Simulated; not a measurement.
# MnS2 (model structure) sheet: optical absorption, part 2 of 2

Wanted: the polarisability per area and the absorbance of a MnS2 (model structure) sheet. The cell was made here by substitution or stacking, whether or not such a phase is known.

DFT, PBE+U, plane-wave PAW, default files, scalar-relativistic, independent-particle optical response without local fields.

So far: Starting point; Relaxation.

### Step 3. Ground state and bands

First the ground state: is it a metal or has it a gap?

This step: DFT, PBE+U, plane-wave PAW, default files, scalar-relativistic, ground state.

The cell differs from the one that the last finished run ended in (c 28.577 → 17.610 Å).

The input, input.yaml:

```yaml
crystal:
  lattice:
    - [3.4971771198, 2.8e-09, 0.0]
    - [1.7485885575, 3.0286442287, 0.0]
    - [0.0, 0.0, 17.61]
  atoms:
    - { symbol: Mn, position: [0.6666666667, 0.6666666667, 0.5], spin: 4.0 }
    - { symbol: S, position: [0.0, 0.0, 0.5742464833] }
    - { symbol: S, position: [0.3333333333, 0.3333333333, 0.4257535167] }
magnetization:
  spin_polarized: true
kpoints:
  mp_grid: { grid: [9, 9, 1] }
  band_path:
    path:
      - [0.0, 0.0, 0.0]
      - [0.0, -0.5, 0.0]
      - [0.33333333, -0.33333333, 0.0]
      - [0.0, 0.0, 0.0]
    npoints: 20
scf:
  occupations: { method: fermi_dirac, width: 0.05 }
  n_extra_bands: 9
hamiltonian:
  xc: pbe
  pseudopotentials: { kind: paw }
  hubbard: [{ species: Mn, l: d, u_eff: 3.9 }]
output:
  forces: true
  stress: true
  populations: true
  write_bands: true
  write_density: true
  write_potential: true
  elf: true
  volumetric_format: npy
```

The run is started by

```bash
$ dft run input.yaml --threads 4 --pin off --max-ram 8192MiB --backend cpu --events-out ev --progress --plain --runs-dir out
```

Numbers of over 12 decimals in the logs are rounded to 6 here.

Output:

```text
[...]
Crystal: 3 atoms, lattice volume = 186.520 Å³
Basis set: ecut = 420 eV, 3629 PW (Γ), exchange–correlation on 48×48×240 points (8 copies of the dense FFT grid, shifted against one another)
Bands: 23, of which v1, the nominal top of the filled ones, is band 14 counted from 1 (13 counted from 0)
Symmetry: 12 space group operations
[...]
k-points: 12 of 81
[...]
Starting moments: Σ|m| = 4 μB on 1 of 3 sites
[...]
SCF iter   1: F=—  HF=-5701.878055 eV  |F-HF|=—  |Δ(HF+E_count)|=         —  Δρ=1.82e-2 (↑1.24e-2 ↓1.82e-2)  dr2=8.48e-1  dr2_m=2.35e-1  M=3.017 μB ∫|m|=4.736 μB  β_m=1.00  ethr=3.10e-3  ⟨swp⟩=8.8  Hψ=3359  notcnv=0  defer=2
[...]
SCF iter  21: F=-5702.443865 eV  HF=-5702.443865 eV  |F-HF|=4.99e-9  |Δ(HF+E_count)|=   2.01e-7  Δρ=2.89e-6 (↑2.89e-6 ↓1.83e-6)  dr2=9.44e-9  dr2_m=7.35e-9  M=3.000 μB ∫|m|=4.782 μB  ethr=3.70e-10  ⟨swp⟩=16.2  Hψ=4533  notcnv=0
SCF 1 converged in 21 iterations: F = -5702.443865 eV  dr2 = 9.44e-9
[...]
WARN: The output density's exchange-correlation potential varies sharply where the density is thin. Do not read a vacuum level from v_tot or v_xc, or from such a field of the output density. On a cell that repeats whose density bears no net charge and no dipole along the vacuum's axis use v_es (v_loc + v_h of the components); under efield.dipole_correction with no amplitude use v_es + v_field, which holds any externa [...]
NSCF: frozen V_eff on 61 k-points
SCF converged after 21 iterations
Magnetization: 3.0000 μB (15.0000 up, 12.0000 down)
Absolute magnetization: 4.7808 μB (∫|ρ↑−ρ↓|, with the PAW one-centre terms)
[...]
Per-site moments (μB) at R_I (Å): [(3.611756, 0.992254), (-0.324206, 0.992254), (-0.324206, 0.992254)]
Free energy (F): -5702.443865 eV
[...]
Internal energy: -5702.441083 eV  (E = F + TS)
E sigma→0 (E₀):  -5702.442474 eV
Entropy (-TS):   -0.002781 eV (-0.927 meV/atom)
Fermi energy:    -1.803721 eV
[...]
--- Forces (eV/Å), atoms counted from 1 ---
  atom   1  Mn     0.00000000    -0.00000000     0.00000000
  atom   2  S     -0.00000000     0.00000000     0.01811372
  atom   3  S      0.00000000     0.00000000    -0.01811372
  max |Σ_I F_I| component: 3.47e-18 eV/Å
--- Stress (GPa, compression-positive) ---
       -0.014047      -0.000000       0.000000
       -0.000000      -0.014047      -0.000000
        0.000000      -0.000000       0.040895
  P = ⅓ Tr σ = 0.0043 GPa (0.043 kbar)
--- Band table (eV; the first three rows and the last of 24) ---
  k-point 0 ↑: bands = [... 10 lower, -6.5267, -4.4011, -2.5837, -1.8427, -1.8427, -0.4270, -0.4270, 3.3422, ... 5 higher]
  k-point 1 ↑: bands = [... 10 lower, -6.5337, -4.4716, -2.4863, -2.3336, -2.0146, -1.0023, -0.5005, 3.6210, ... 5 higher]
  k-point 2 ↑: bands = [... 10 lower, -6.5659, -4.7381, -3.4345, -2.5008, -2.3715, -1.6858, -0.5978, 4.1706, ... 5 higher]
  k-point 11 ↓: bands = [... 10 lower, -3.8474, -3.8474, 0.8059, 0.9358, 0.9358, 1.3396, 1.3396, 5.4496, ... 5 higher]
Occupation matrices written to <dir>
--- Löwdin populations: 3 sites ---
  site symbol       q [e]    m [muB]
     0     Mn     13.9492     3.9071
     1      S      6.4288    -0.4711
     2      S      6.4288    -0.4711
  spilling = 0.007156 (of n_electrons = 27.000000)
```

Run time: 3.6 s. Hardware: 4 threads of Intel Xeon 6975P-C (Granite Rapids), shared host; peak memory 0.71 GiB; 13 s of CPU time.

Read-outs, printed or worked out from the files:

```
free energy            : -5702.4439 eV
Fermi energy           : -1.804 eV
gap by band count      : 0.1569 eV
magnetization          : 3.000 μB
absolute magnetization : 4.781 μB
site moments           : 3.612, -0.3242, -0.3242 μB
electrons              : 27
symmetry operations    : 12
gap on the path        : 0.1599 eV
```

There is a gap, 0.16 eV on the path, so no carriers' term is needed. The cell is left with forces up to 0.02 eV/Å after its relaxation.

Both spins together. The electronic bands at the labelled points (eV, zero at the Fermi level; v1 is the highest filled band, c1 the lowest empty one):

```
  point     v4     v3     v2     v1    c1    c2    c3    c4
      Γ  -0.42  -0.42  -0.04  -0.04  1.38  1.38  2.07  2.07
halfway  -1.32  -0.94  -0.85  -0.76  0.18  1.19  2.06  2.79
      M  -2.06  -1.99  -1.83  -1.67  0.83  1.15  1.89  2.63
halfway  -2.16  -2.04  -2.00  -1.74  0.51  0.78  2.33  2.52
      K  -2.41  -2.41  -2.04  -2.04  0.46  0.46  2.61  2.74
halfway  -1.81  -1.77  -1.00  -0.60  0.46  0.66  2.52  2.63
      Γ  -0.42  -0.42  -0.04  -0.04  1.38  1.38  2.07  2.07
```

Spin density in the ca plane at fractional y = 0.000, with atoms of S within 0.2 Å of it.

Ten even steps from '0' (-0.11 e/Å³) to '9' (0.12 e/Å³), each cell a mean:
```
44444444444444444444443002223444444444444444
44444444444444444444455311234444444444444444
44444444444444444434567643344444444444444444
44444444444444444333579854444444444444444444
44444444444444444333579754444444444444444444
44444444444444444444566432334444444444444444
44444444444444444444454201134444444444444444
44444444444444444444443004223444444444444444
```
Atoms in or near the plane, at fractional coordinates: S at (0.57, 0.00).

ELF of down spins in the ca plane at fractional y = 0.000, with atoms of S within 0.2 Å of it. It is the smooth field of the valence electrons, not physical close to the nuclei.

Ten even steps from '0' (0.00) to '9' (0.91), each cell a mean:
```
00000000000000000000016863799741000000000000
00000000000000001233214899998520000000000000
00000000000000125788621477653100000000000000
00000000000000247899720012100000000000000000
00000000000000146889720134321000000000000000
00000000000000013566412688876310000000000000
00000000000000000112115887998631000000000000
00000000000000000000026841699742000000000000
```
Atoms in or near the plane, at fractional coordinates: S at (0.57, 0.00).

### Step 4. Spectrum

With the density converged, the vertical transitions are summed over the zone.

This step: DFT, PBE+U, plane-wave PAW, default files, scalar-relativistic, independent-particle optical response without local fields.

input.yaml, the sections that differ from step 3:

```yaml
kpoints:
  mp_grid: { grid: [9, 9, 1] }
scf:
  occupations: { method: gaussian, width: 0.02 }
output:
  optics:
    e_range: [0, 10]
    de: 0.05
    sigma: 0.1
    nscf_kmesh: { grid: [15, 15, 1] }
    bands: { spectra_wanted_up_to: 10 }
# crystal, magnetization, hamiltonian: as in step 3
```

Output:

```text
[...]
Crystal: 3 atoms, lattice volume = 186.520 Å³
Basis set: ecut = 420 eV, 3629 PW (Γ)
Bands: 20, of which v1, the nominal top of the filled ones, is band 14 counted from 1 (13 counted from 0)
Symmetry: 12 space group operations
[...]
k-points: 12 of 81
[...]
Starting moments: Σ|m| = 4 μB on 1 of 3 sites
[...]
SCF iter   1: F=—  HF=-5701.876313 eV  |F-HF|=—  |Δ(HF+E_count)|=         —  Δρ=1.83e-2 (↑1.26e-2 ↓1.83e-2)  dr2=8.63e-1  dr2_m=2.40e-1  M=3.000 μB ∫|m|=4.749 μB  β_m=1.00  ethr=3.10e-3  ⟨swp⟩=10.0  Hψ=3185  notcnv=0
[...]
SCF iter  24: F=-5702.442854 eV  HF=-5702.442854 eV  |F-HF|=1.82e-12  |Δ(HF+E_count)|=  7.73e-11  Δρ=3.34e-8 (↑3.01e-8 ↓3.34e-8)  dr2=1.24e-12  dr2_m=1.46e-12  M=3.000 μB ∫|m|=4.775 μB  ethr=1.00e-12  ⟨swp⟩=11.7  Hψ=1966  notcnv=0
SCF 1 converged in 24 iterations: F = -5702.442854 eV  dr2 = 1.24e-12
[...]
output.optics: what the bands over the 37 summed would add to eps1, eps2 and the energy-loss function is held between a lower and an upper bound (8 Lanczos steps). eps1, eps2 and their loss function (loss_summed_bands) are given on every row as the summed bands alone make them. Along an axis, on a row where the two bounds hold the loss function to about 1 % of the greater of itself and 0.5 % of |1/eps|, its cell (loss_completed) is given, with the completed eps1 and eps2 that it is formed of (a cell that is left empty reads nan in the table and null in the record). The two bounds hold it so along every axis on all 201 rows up to 10.000 eV. [rest of the remark cut]
SCF converged after 24 iterations
Magnetization: 3.0000 μB (15.0000 up, 12.0000 down)
Absolute magnetization: 4.7735 μB (∫|ρ↑−ρ↓|, with the PAW one-centre terms)
[...]
Per-site moments (μB) at R_I (Å): [(3.607997, 0.992254), (-0.322260, 0.992254), (-0.322260, 0.992254)]
Free energy (F): -5702.442854 eV
[...]
Internal energy: -5702.442854 eV  (E = F + TS)
E sigma→0 (E₀):  -5702.442854 eV
Fermi energy:    -1.761885 eV
[...]
--- Band table (eV; the first three rows and the last of 24) ---
  k-point 0 ↑: bands = [... 10 lower, -6.5230, -4.3984, -2.5797, -1.8396, -1.8396, -0.4235, -0.4235, 3.3439, ... 2 higher]
  k-point 1 ↑: bands = [... 10 lower, -6.5299, -4.4688, -2.4827, -2.3302, -2.0115, -0.9986, -0.4970, 3.6221, ... 2 higher]
  k-point 2 ↑: bands = [... 10 lower, -6.5615, -4.7350, -3.4315, -2.4977, -2.3678, -1.6815, -0.5942, 4.1726, ... 2 higher]
  k-point 11 ↓: bands = [... 10 lower, -3.8455, -3.8455, 0.8048, 0.9316, 0.9316, 1.3374, 1.3374, 5.4522, ... 2 higher]
Occupation matrices written to <dir>
```

The job ended after 15 s (4 threads; peak memory 1.2 GiB; 57 s of CPU time).

This step gave:

| Quantity | Value |
| --- | --- |
| absolute magnetization | 4.773 μB |
| site moments | 3.608, -0.3223, -0.3223 μB |
| static polarisability along x | 12.65 Å |
| onset (0.5 % absorbance, or the direct gap if higher) | 0.6073 eV |
| strongest absorbance peak | 9.627 eV |
| peak absorbance | 12.59 % |
| least direct gap on the mesh | 0.6073 eV |
| bands summed | 37 |
| spectra valid up to | 15.27 eV |
| program's estimate of the k-sum error in Im epsilon | 0.05 % |
| electrons in the f-sum | 14.99 |

The absorbance of the free sheet, E ∥ x or y has structure finer than the step of the table below, so its rows give means over 0.25 eV, whole bins alone (the curve runs from 0 to 10 eV). Peaks (eV: height): 1.050: 10.1, 2.600: 7.74, 3.750: 11.8, 5.400: 8.01, 7.100: 9.04, 9.650: 12.5.

The absorbance of the free sheet, E ∥ x or y by photon energy; means over each step:

```
photon energy (eV)  absorbance of the free sheet, E ∥ x or y (%)
              0.25                                        3.9e-4
              0.50                                         0.891
              0.75                                          6.94
              1.00                                          9.43
              1.25                                          7.62
              1.50                                          6.59
              1.75                                          5.01
              2.00                                          5.00
              2.25                                          6.64
              2.50                                          7.13
              2.75                                          6.77
              3.00                                          5.52
              3.25                                          4.74
              3.50                                          5.26
              3.75                                          11.0
              4.00                                          9.66
              4.25                                          7.15
              4.50                                          7.15
              4.75                                          6.24
              5.00                                          5.74
              5.25                                          7.10
              5.50                                          7.05
              5.75                                          5.38
              6.00                                          4.23
              6.25                                          2.83
              6.50                                          3.01
              6.75                                          3.14
              7.00                                          7.21
              7.25                                          8.05
              7.50                                          6.69
              7.75                                          6.82
              8.00                                          7.77
              8.25                                          8.70
              8.50                                          9.34
              8.75                                          10.1
              9.00                                          10.8
              9.25                                          10.8
              9.50                                          11.8
              9.75                                          11.4
```

The Im polarisability per area, E ∥ x or y by photon energy; read off at these points:

```
photon energy (eV)  Im polarisability per area, E ∥ x or y (Å)
             0.250                                           0
             0.500                                       0.947
             0.750                                        17.2
             0.800                                        17.7
             1.000                                        16.8
             1.250                                        9.70
             1.500                                        7.66
             1.750                                        4.73
             2.000                                        4.01
             2.250                                        5.27
             2.500                                        4.85
             2.750                                        4.14
             3.000                                        3.03
             3.250                                        2.37
             3.500                                        2.13
             3.750                                        5.64
             4.000                                        4.30
             4.250                                        2.80
             4.500                                        2.65
             4.750                                        2.19
             5.000                                        1.96
             5.250                                        2.28
             5.500                                        2.20
             5.750                                        1.49
             6.000                                        1.09
             6.250                                       0.692
             6.500                                       0.787
             6.750                                       0.684
             7.000                                        1.86
             7.250                                        1.89
             7.500                                        1.48
             7.750                                        1.47
             8.000                                        1.70
             8.250                                        1.85
             8.500                                        1.88
             8.750                                        1.98
             9.000                                        2.12
             9.250                                        2.07
             9.500                                        2.24
             9.600                                        2.35
             9.750                                        2.08
            10.000                                        1.77
```

Re polarisability per area, E ∥ x or y against photon energy:

photon energy (eV), Re polarisability per area, E ∥ x or y (Å) and a bar from the least value:
```
     0.00       12.6 #####################
     0.25       13.5 ######################
     0.50       18.9 ##############################
     0.75       16.1 ##########################
     1.00        5.5 ##########
     1.25       -0.8 #
     1.50       -1.1 
     1.75       -0.1 ##
     2.00        1.4 ####
     2.25        1.2 ####
     2.50        1.0 ###
     2.75       -0.5 #
     3.00        0.0 ##
     3.25        0.3 ##
     3.50        2.1 #####
     3.75        1.1 ###
     4.00       -1.1 
     4.25       -0.8 #
     4.50       -0.4 #
     4.75       -1.1 
     5.00       -0.1 ##
     5.25        0.0 ##
     5.50       -0.9 
     5.75       -0.6 #
     6.00       -0.7 #
     6.25       -0.2 #
     6.50        0.3 ##
     6.75        0.8 ###
     7.00        1.3 ####
     7.25        0.2 ##
     7.50        0.3 ##
     7.75        0.5 ##
     8.00        0.5 ###
     8.25        0.6 ###
     8.50        0.5 ##
     8.75        0.4 ##
     9.00        0.1 ##
     9.25        0.0 ##
     9.50        0.0 ##
     9.75       -0.6 #
    10.00       -0.3 #
```

### Step 5. Outcome

```
gap on the path                                       : 0.160 eV
static polarisability along x                         : 12.6 Å
onset (0.5 % absorbance, or the direct gap if higher) : 0.607 eV
strongest absorbance peak                             : 9.63 eV
peak absorbance                                       : 12.6 %
```

In words: At this level (PBE+U, independent particles) the MnS2 sheet has a static in-plane polarisability of 12.65 Å and absorbs 7.0 % of green light at normal incidence. Lines 0.1 eV wide carry a tail of absorption under the direct gap, past the threshold already at 0.51 eV. In the base run the highest peak of the absorbance is 12.6 % of normally incident light, at 9.63 eV (E ∥ x, up to 10 eV). Excitons and phonon-assisted transitions are missing, and so are local fields. In the base run ε includes the program's bounded estimate of what the bands above those summed add. The magnetic state comes from one start and need not be the lowest. In the base run the cell is 17.6 Å high, and the in-plane polarisability is (ε − 1) times that height over 4π; a run in another cell uses its own height.

[Logs are printed without paths, hosts, clocks, repeated set-up lines and the standing remarks that a program may print on its own settings, such as how far it seeks lower states.]

[Hosts, paths, dates, database ids (printed as entryN), source tags and the programs' standing remarks are cut or masked in the printed files.]
